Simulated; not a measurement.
## CaO (Lime, Fm-3m): optical mode 2 T1u, singlet against strain, fitted and tested on a withheld row

System: CaO (Lime, Fm-3m), 1 O and 1 Ca in the cell. From the study “CaO (Lime, Fm-3m) under biaxial strain in the (001) plane”.

Method: DFT PBE, scalar-relativistic, plane waves, PAW; PAW set soft_1. Settings shared by all rows: cutoff 420 eV, 8×8×8 k-mesh. These are harmonic frequencies at zero temperature: anharmonic shifts, linewidths and thermal expansion are left out. Only the zone centre was solved, so an instability at another wavevector cannot show here.

Without the LO-TO term; optical modes are counted from below at rest and tracked from member to member by their patterns, and modes that stay within 0.3 cm⁻¹ of each other stand once; labels, where given, are those at rest; the edges not held and the atoms are relaxed in each cell.

The table, with one value held back:

```csv
strain (%),"optical mode 2 T1u, singlet (cm⁻¹)"
-4,165.2
-3,194.0
-2,?
-1,237.7
0,255.1
1,270.7
2,284.7
3,297.4
4,309.1
```

Fit the rows given and predict the optical mode 2 T1u, singlet at strain = -2 %.

**Law.** A mode that keeps its pattern shifts smoothly with strain, linearly at first; a cubic holds the slope and its change. In symbols, ω = c0 + c1 x + c2 x² + c3 x³, x in %, with optical mode 2 T1u, singlet in cm⁻¹.

**Fit.** Least squares on 8 rows gives c0 = 255.429, c1 = 16.382, c2 = -1.1267 and c3 = 0.099661.

```csv
strain (%),computed,fit,computed − fit
-4,165.2,165.50,-0.30
-3,194.0,193.45,0.55
-1,237.7,237.82,-0.12
0,255.1,255.43,-0.33
1,270.7,270.78,-0.08
2,284.7,284.48,0.22
3,297.4,297.13,0.27
4,309.1,309.31,-0.21
```

At zero strain the mode shifts by 16.4 cm⁻¹, or 6.41 %, for each percent of strain.

**Prediction.** At strain = -2 % the law predicts 217.36 cm⁻¹. The computed value is 217.6 cm⁻¹, 0.24 above the prediction (0.1 % of it). The row lies between fitted rows, so this is an interpolation. The miss is about equal to the rms residual of the fit, 0.29.

Wall times in the study that this comes from, which may hold more runs than are used here (PBE, CaO, 2 atoms, k-mesh 8×8×8, cutoff 420 eV), all on 4 threads of Arm Neoverse V1, shared host:

| run | runs | wall time |
| --- | --- | --- |
| cell relaxation | 10 | 0.92 to 2.9 s each |
| DFPT phonons | 9 | 6.7 to 18 s each |

[Logs are printed without paths, hosts, clocks, repeated set-up lines and the standing remarks that a program may print on its own settings, such as how far it seeks lower states.]

[Hosts, paths, dates, database ids (printed as entryN), source tags and the programs' standing remarks are cut or masked in the printed files.]
